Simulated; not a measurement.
# Cu_Mg in MgF2 (P4_2/mnm): charge-transition levels and formation energies

Wanted: the transition levels of a substitutional impurity in MgF2 (P4_2/mnm), from a cell of 72 host atoms with 1 Mg taken out and 1 Cu put in.

Main program and level: unnamed code; place-levels on PBEsol runs: charge-transition levels and formation energies with image-charge correction and potential alignment at the atomic sites; PAW set soft_1.

## 1. Starting point

The cell holds 72 atoms: 23 Mg, 48 F and 1 Cu. Its edges and angles: a = 9.279 Å, b = 9.279 Å, c = 9.191 Å, α = 90.0°, β = 90.0°, γ = 90.0°. It derives from MgF2 (space group P4_2/mnm). Nearest the centre at fractional (0.500, 0.500, 0.667): Cu68 at 0.00 Å, F15 at 1.99 Å, F71 at 1.99 Å, F28 at 2.00 Å, F54 at 2.00 Å, F34 at 2.00 Å, F48 at 2.00 Å, Mg62 at 3.06 Å.

The host's dielectric constants go in as inputs: (2.03, 2.03, 2.06) for the electrons alone, (5.73, 5.73, 4.84) with the ions, from a response run on this crystal (DFPT, PBEsol) at that run's own cell.

The cell's shortest repeat is 9.2 Å.

## 2. What was run first

Levels follow from differences of total energies between charge states, each relaxed by itself.

Random displacements of about 0.05 Å break the site symmetry at the start, so that the relaxation can reach a distorted minimum if there is one. Forces are taken at one point at (¼, ¼, ¼). The cell holds 1 electron more than the neutral one, with a uniform background that keeps it neutral on the whole.

The sampling was tested on the host first: at the k-points planned (1x1x1 shifted 0.25 0.25 0.25) its energy lies 0.000 eV an atom from the dense-mesh value, under the bound of 0.02 eV set for this test; that bounds the host's error, not the defect's.

One state's input; the others differ in charge, spin, start and seed, and in occupations where the table says so.

qm1.relax/input.yaml

```yaml
crystal:
  lattice:
    - [9.27873723, 0.0, 0.0]
    - [0.0, 9.27873723, 0.0]
    - [0.0, 0.0, 9.19092355]
  atoms:
    - { symbol: Mg, position: [0.25, 0.25, 0.16666667] }
    - { symbol: Mg, position: [0.0, 0.0, 0.0] }
[... 4 atom lines left out ...]
    - { symbol: Mg, position: [0.25, 0.25, 0.5] }
[... 5 atom lines left out ...]
    - { symbol: Mg, position: [0.25, 0.25, 0.83333333] }
[... 1 atom line left out ...]
    - { symbol: F, position: [0.34826869, 0.34826869, 0.66666667] }
[... 9 atom lines left out ...]
    - { symbol: Mg, position: [0.25, 0.75, 0.5] }
[... 2 atom lines left out ...]
    - { symbol: F, position: [0.40173131, 0.59826869, 0.5] }
[... 4 atom lines left out ...]
    - { symbol: F, position: [0.34826869, 0.84826869, 0.66666667] }
    - { symbol: F, position: [0.40173131, 0.59826869, 0.83333333] }
    - { symbol: F, position: [0.15173131, 0.65173131, 0.66666667] }
[... 7 atom lines left out ...]
    - { symbol: Mg, position: [0.75, 0.25, 0.5] }
[... 4 atom lines left out ...]
    - { symbol: F, position: [0.59826869, 0.40173131, 0.5] }
    - { symbol: Mg, position: [0.75, 0.25, 0.83333333] }
[... 1 atom line left out ...]
    - { symbol: F, position: [0.84826869, 0.34826869, 0.66666667] }
[... 1 atom line left out ...]
    - { symbol: F, position: [0.65173131, 0.15173131, 0.66666667] }
    - { symbol: F, position: [0.59826869, 0.40173131, 0.83333333] }
[... 1 atom line left out ...]
    - { symbol: Mg, position: [0.5, 0.5, 0.0] }
[... 4 atom lines left out ...]
    - { symbol: Mg, position: [0.75, 0.75, 0.5] }
    - { symbol: Mg, position: [0.5, 0.5, 0.33333333] }
[... 4 atom lines left out ...]
    - { symbol: Mg, position: [0.75, 0.75, 0.83333333] }
    - { symbol: Cu, position: [0.5, 0.5, 0.66666667] }
[... 2 atom lines left out ...]
    - { symbol: F, position: [0.65173131, 0.65173131, 0.66666667] }
    - { symbol: F, position: [0.59826869, 0.90173131, 0.83333333] }
  host:
    repeats: [2, 2, 3]
    atoms:
      - { symbol: Mg, position: [0.5, 0.5, 0.5] }
      - { symbol: Mg, position: [0.0, 0.0, 0.0] }
      - { symbol: F, position: [0.69653738, 0.69653738, 0.0] }
      - { symbol: F, position: [0.80346262, 0.19653738, 0.5] }
      - { symbol: F, position: [0.30346262, 0.30346262, 0.0] }
      - { symbol: F, position: [0.19653738, 0.80346262, 0.5] }
total_charge: -1
basis:
  ecutwfc: 420
  xc_grid: 2
hamiltonian:
  xc: pbesol
  pseudopotentials: { kind: paw, paw: { folder: soft_1 }, xc_functional: pbe }
kpoints:
  mp_grid: { grid: [1, 1, 1], shift: [0.25, 0.25, 0.25] }
scf:
  occupations: { method: fixed }
  max_iter: 80
output:
  forces: true
  charged_corrections:
    epsilon: [2.03, 2.03, 2.06]
    static_epsilon: [5.73, 5.73, 4.84]
    defect_position: [0.5, 0.5, 0.666667]
relax:
  f_tol: 0.02
  max_steps: 80
  random_displacement: { amplitude: 0.05, seed: 8518 }
checkpoint:
  write: "../qm1.relax.run"
  compress: false
  write_wavefunctions: true
  write_every: 100000
```

Command:

```
dft run input.yaml --threads 4 --pin off --max-ram 15073MiB --backend cpu --events-out ev --progress --plain --runs-dir out
```

Defect states can disperse in a cell of this size, so the energy is taken again at a 2×2×2 shifted mesh, on the relaxed structure.

The run of this state that the levels use, under PBEsol:

qm1.point/input.yaml

```yaml
crystal:
  checkpoint: "../qm1.relax.run"
  host: checkpoint
total_charge: -1
basis:
  ecutwfc: 420
  xc_grid: 2
hamiltonian:
  xc: pbesol
  pseudopotentials: { kind: paw, paw: { folder: soft_1 }, xc_functional: pbe }
kpoints:
  mp_grid: { grid: [2, 2, 2], shift: [0.5, 0.5, 0.5] }
scf:
  occupations: { method: fermi_dirac, width: 0.01 }
  max_iter: 80
output:
  forces: true
  eigenvalues: true
  charged_corrections:
    epsilon: [2.03, 2.03, 2.06]
    static_epsilon: [5.73, 5.73, 4.84]
    defect_position: [0.5, 0.5, 0.666667]
  eigenstates: { localisation: true }
  populations: true
  band_densities: [{ bands: [v1, v1] }, { bands: [c1, c1] }]
  write_density: true
  write_potential: true
  volumetric_format: npy
checkpoint:
  read: "../qm1.relax.run"
  write: "../qm1.point.run"
  compress: false
  write_wavefunctions: false
  write_every: 100000
```

Relaxations under PBEsol at one point at (¼, ¼, ¼); times on 4 threads of Arm Neoverse V1, shared host:

```csv
charge,moment (μB),occupations,outcome,steps,largest displacement against the far atoms (Å),time
−1,0,fixed,converged,5,0.23,84 s
0,1,fixed,not converged,4,-,7 min
0,1,fermi-dirac,converged,5,0.16,3.3 min
+1,0,fixed,not converged,-,-,70 s
+1,0,fermi-dirac,converged,6,0.08,2.3 min
+1,2,fixed,converged,6,0.09,2.8 min
```

Single points under PBEsol at a 2×2×2 shifted mesh; times on 4 threads of Arm Neoverse V1, shared host:

```
charge  moment (μB)  occupations    outcome     time
    −1            0  fermi-dirac  converged     93 s
     0            1  fermi-dirac  converged  3.1 min
    +1            0  fermi-dirac  converged  5.9 min
    +1            2  fermi-dirac  converged  3.4 min
```

Distances (Å) from Cu68 to the nearest atoms after relaxation with PBEsol:

```csv
charge,moment (μB),1.,2.,3.,4.,5.,6.
−1,0,F 2.07,F 2.07,F 2.22,F 2.22,F 2.22,F 2.23
0,1,F 1.95,F 1.95,F 1.97,F 1.97,F 2.16,F 2.16
+1,0,F 1.91,F 1.91,F 1.94,F 1.94,F 1.94,F 1.94
+1,2,F 1.91,F 1.91,F 1.92,F 1.92,F 1.92,F 1.92
```

## 3. Placing the levels, PBEsol

A charged cell interacts with its images and the background, and its potential has another zero than the host's. place-levels removes the first by a point-charge model, screened by the static dielectric constant since the ions have relaxed around the charge, and the second by comparing potentials at atoms far from the defect.

The host is a run of the defect-free crystal in the same cutoffs, grids and k-points, so that basis and sampling errors cancel in part in the differences. Its band edges come from a run of the primitive cell that searches the zone for them. The host is run in a cell of 18 atoms on a matching mesh. Chemical potentials are energies per atom of Mg (hcp) and Cu (fcc), run with the same functional and cutoff.

levels.point.yaml

```yaml
host:
  run: host.point.run
  levels_from: { run: edges.point.run }
states: [qm1.point.run, q0_M1.point.run, qp1.point.run, qp1_M2.point.run]
geometry_from:
  qm1.point.run: qm1.relax.run
  q0_M1.point.run: q0_M1.relax_smeared.run
  qp1.point.run: qp1.relax_smeared.run
  qp1_M2.point.run: qp1_M2.relax.run
  host.point.run: host.relax.run
chemical_potentials:
  Mg:
    energy: -1912.054729
    dataset: "<sha256 of the dataset>"
  Cu:
    energy: -6588.779744
    dataset: "<sha256 of the dataset>"
epsilon: [2.03, 2.03, 2.06]
static_epsilon: [5.73, 5.73, 4.84]
vertical:
  - { from: qm1.point.run, to: qm1.point_neutral.run }
  - { from: qp1.point.run, to: qp1.point_neutral.run }
  - { from: qp1_M2.point.run, to: qp1_M2.point_neutral.run }
```

Command:

```
dft place-levels levels.point.yaml -- --threads 4 --pin off --max-ram 15073MiB
```

Numbers of over 12 decimals in the logs are rounded to 6 here.

Output:

```text
[... repeated set-up lines and file paths are left out, and long positions are rounded to six places ...]
(+1/0) 1.158 eV above the valence edge, 5.729 eV under the conduction edge
(0/-1) 4.497 eV above the valence edge, 2.391 eV under the conduction edge
formation energy of charge +1: +5.339 eV with the Fermi level at the valence edge
formation energy of charge 0: +6.497 eV with the Fermi level at the valence edge
formation energy of charge -1: +10.993 eV with the Fermi level at the valence edge
vertical -1 to 0: no energy, since no alignment is typed
  the change from vertical[0].from (qm1.point.run) to vertical[0].to (qm1.point_neutral.run): by its potential at epsilon [2.03, 2.03, 2.06] it stands at 0.500 0.500 0.667, with an rms radius of about 1.5 Å (0.9 0.9 0.9 Å across the planes of the cell's [...]
vertical +1 to 0: no energy, since no alignment is typed
  the change from vertical[1].from (qp1.point.run) to vertical[1].to (qp1.point_neutral.run): by its potential at epsilon [2.03, 2.03, 2.06] it stands at 0.500 0.500 0.667, with an rms radius of about 2.2 Å (1.2 1.2 1.3 Å across the planes of the cell's [...]
vertical +1 to 0: no energy, since no alignment is typed
  the change from vertical[2].from (qp1_M2.point.run) to vertical[2].to (qp1_M2.point_neutral.run): by its potential at epsilon [2.03, 2.03, 2.06] it stands at 0.500 0.499 0.667, with an rms radius of about 1.9 Å (1.1 1.1 1.2 Å across the planes of the cell's [...]
  edges by pbesol of host.levels_from (edges.point.run), its mesh sampled to repeats of 27.57 Å (the valence edge +0.099 eV and the conduction edge -0.585 eV from those of the host's own run), gap 6.887 eV; the host is sampled to repeats of 26.12 Å
  the defect's cells are sampled to repeats of 26.12 Å, like sampling
  charge +1: -89104.3633 eV with its correction of +0.448 eV, at epsilon [5.73, 5.73, 4.84], aligned at sites: +0.0410 eV, mean over 37 atomic sites at or beyond 4.60 Å from the defect at [0.5000, 0.5000, 0.6667], with +0.000000 for the charge's moments and [...]
  charge 0: +0.000 eV for its dipole among its images, +0.000 omitted
  charge -1: -89094.2987 eV with its correction of +0.348 eV, at epsilon [5.73, 5.73, 4.84], aligned at sites: +0.0592 eV, mean over 37 atomic sites at or beyond 4.60 Å from the defect at [0.5000, 0.5000, 0.6667], with -0.027363 for the charge's moments and [...]
  charge +1: states[2] (qp1.point.run) stands 0.662 eV higher, with a moment of 0.00 μB against 2.00
  states[2] (qp1.point.run): levels filled in part (TS 0.027 eV): its energy is of no whole electron's
  of states[3] (qp1_M2.point.run): its alignment with the host at atomic sites is doubtful: the mean over the far sites moves by +0.0539 eV from their farther parts to their nearer, more than 0.05 eV. [...]
  of states[1] (q0_M1.point.run): stability_check_not_made
  of states[2] (qp1.point.run): its alignment with the host at atomic sites is doubtful: the mean over the far sites moves by +0.0533 eV from their farther parts to their nearer, more than 0.05 eV. [...]
  vertical[0].to (qm1.point_neutral.run): levels filled in part (TS 0.008 eV): its energy is of no whole electron's
  vertical[1].from (qp1.point.run): levels filled in part (TS 0.027 eV): its energy is of no whole electron's
  vertical[1].to (qp1.point_neutral.run): levels filled in part (TS 0.013 eV): its energy is of no whole electron's
  of vertical[2].from (qp1_M2.point.run): stability_check_not_made
  vertical[2].to (qp1_M2.point_neutral.run): levels filled in part (TS 0.014 eV): its energy is of no whole electron's
```

Elapsed: 0.55 s, on 4 threads of Arm Neoverse V1, shared host.

Levels between the charges placed, in eV above the valence top:

```
        gap (eV)  (+1/0)  (0/−1)
PBEsol      6.89    1.16    4.50
```

Corrections by state:

```
charge  moment (μB)  image terms and alignment (eV)  band filling (eV)                               ε used  over the lowest of its charge, as the program ranks them, band filling apart (eV)
    +1          2.0                           0.448                  -  principal values (4.84, 5.73, 5.73)                                                                              0.000
     0          1.0                           0.000                  -                                    -                                                                              0.000
    −1          0.0                           0.348                  -  principal values (4.84, 5.73, 5.73)                                                                              0.000
    +1          0.0                           0.437                  -  principal values (4.84, 5.73, 5.73)                                                                              0.662
```

The charged structures listed were also run neutral, and place-levels reads from each pair, by the potential or the spins, how wide the charge is by which they differ; that can be the carrier of either run.

```
charge  rms radius (Å)  spread where it is widest against the cell (Å)  wide from (Å)  reading
    +1             1.9                                            1.20           1.59   narrow
    −1             1.5                                            0.91           1.59   narrow
```

The neutral runs of these pairs need not share the spin of the lowest neutral state, and very wide values only mean spread over the cell.

From the program's caveats on the states, each cut to its opening words:

- charge +1 (2 μB): its alignment with the host at atomic sites is doubtful: the mean over the far sites moves by +0.0539 eV from their farther parts to their nearer, more than [...]
- charge +1 (2 μB), 0 (1 μB): flagged: stability check not made
- charge +1: its alignment with the host at atomic sites is doubtful: the mean over the far sites moves by +0.0533 eV from their farther parts to their nearer, more than [...]

Chemical potentials of the elements' reference phases, run alike. Formation energies (elemental references), with the Fermi level at the valence top and at the conduction bottom (gap 6.89 eV):

```
charge  at valence top (eV)  at conduction bottom (eV)  correction included (eV)
    +1                 5.34                      12.23                      0.45
     0                 6.50                       6.50                      0.00
    −1                10.99                       4.11                      0.35
```

| Fermi level (eV) | lowest formation energy (eV) |
| --- | --- |
| 0.00 | 5.34 |
| 0.63 | 5.96 |
| 1.25 | 6.50 |
| 1.88 | 6.50 |
| 2.50 | 6.50 |
| 3.13 | 6.50 |
| 3.76 | 6.50 |
| 4.38 | 6.50 |
| 5.01 | 5.98 |
| 5.64 | 5.36 |
| 6.26 | 4.73 |
| 6.89 | 4.11 |

## 4. Outcome

| Property | Result |
| --- | --- |
| gap of the host | 6.89 eV (PBEsol) |
| level (plus 1/0) | 1.16 eV above the valence top |
| level (0/minus 1) | 4.50 eV above the valence top |
| lowest of the charges placed, just above the valence top (0.02 eV) | +1 |
| lowest of the charges placed, just below the conduction bottom (0.02 eV) | −1 |
| lowest formation energy at mid-gap of the charges run, elemental references | 6.50 eV |

**Reading.** Of the charges placed (−1, 0 and +1), the lowest changes at 1.16 eV (+1/0) and 4.50 eV (0/−1) above the valence top, in a gap of 6.89 eV. Charges above +1 and below −1 were not placed, so these runs say nothing of levels that involve them. States placed: +1 at 2 μB and 0 μB; 0 at 1 μB; −1 at 0 μB. Other spin states or structures, where not listed, weren't placed. Cu is taken at its element; compounds, which aren't counted here, bound the chemical potentials and would shift these formation energies. The program doubts the alignment of potentials for at least one state, a sign that the cell is small. Keep in mind: PBEsol makes the gap too small and tends to spread out bound carriers; where a gas molecule sets a chemical potential or the host's formation energy, its binding is uncorrected.

[Logs are printed without paths, hosts, clocks, repeated set-up lines and the standing remarks that a program may print on its own settings, such as how far it seeks lower states.]

[Hosts, paths, dates, database ids (printed as entryN), source tags and the programs' standing remarks are cut or masked in the printed files.]

[Where a table of states has a column of steps, it counts the stored structures, which are thinned; the runs took as many ionic steps or more.]

[A defect's name tells the site on which it was built; relaxed atoms can leave that site.]

[For some hosts the program warned that the k-mesh of the response run may be too coarse for force constants and the static dielectric constant; such warnings are not shown here.]
